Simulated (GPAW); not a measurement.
KI (Fm-3m): refractive index against wavelength

The refractive index of KI (Fm-3m) below the direct gap (3.98 eV on the mesh) is read from one computed spectrum, n = √(Re ε).

Cell: a, b, c = 4.996, 4.996, 4.996 Å (primitive vectors), 2 atoms.

Method: GPAW 26.7.0, PBE, RPA, k-mesh 9×9×9, local fields up to 50 eV, Lorentzian half width 0.15 eV.

Launch of the response step: `OMP_NUM_THREADS=1 python df.py`. The run took 1.8 min, its band step included, on 1 thread of Arm Neoverse V2, with other jobs on the host.

| wavelength (nm) | photon energy E (eV) | n |
| --- | --- | --- |
| 1310 | 0.946 | 1.6251 |
| 1064 | 1.165 | 1.6294 |
| 850 | 1.459 | 1.6368 |
| 700 | 1.771 | 1.6469 |
| 633 | 1.959 | 1.6542 |
| 532 | 2.331 | 1.6721 |
| 450 | 2.755 | ? |

In the single-oscillator model n² − 1 = E₀E_d/(E₀² − E²), so 1/(n² − 1) = E₀/E_d − E²/(E₀E_d) is linear in E².

Working, on the rows shown:

| x = E² (eV²) | y = 1/(n² − 1) |
| --- | --- |
| 0.895757 | 0.609403 |
| 1.35784 | 0.60425 |
| 2.12762 | 0.595552 |
| 3.13716 | 0.584017 |
| 3.83641 | 0.575912 |
| 5.43137 | 0.556818 |

Means: x̄ = 2.7977, ȳ = 0.58766. Σ(x − x̄)(y − ȳ) = -0.1652, Σ(x − x̄)² = 14.27. Slope = -0.1652 / 14.27 = -0.01158; intercept = ȳ − slope · x̄ = 0.62005. Turned back into n, the line misses the rows shown by at most 0.00034.

**Question.** Predict the last column of the withheld row from the fit.

**Answer.** At x = 7.5912 the line gives y = 0.53217, that is 1.6968. The run gave 1.6992, so the extrapolation is off by 0.0024, 3 % of the range in the table.

Refitted with all rows, the slope is -0.01186 and the intercept 0.62069. These give E₀ = √(intercept/−slope) = 7.24 eV and E_d = E₀/intercept = 11.7 eV; E₀ is 1.8 times the direct gap. The electronic limit at long wavelengths, without lattice vibrations, is n = √(1 + 1/intercept) = 1.616. Excitons are left out; PBE gaps are as a rule too small. The values come from a sum over the points of one k-mesh and carry its error, which grows as the direct gap shrinks. Spin-orbit coupling is left out.
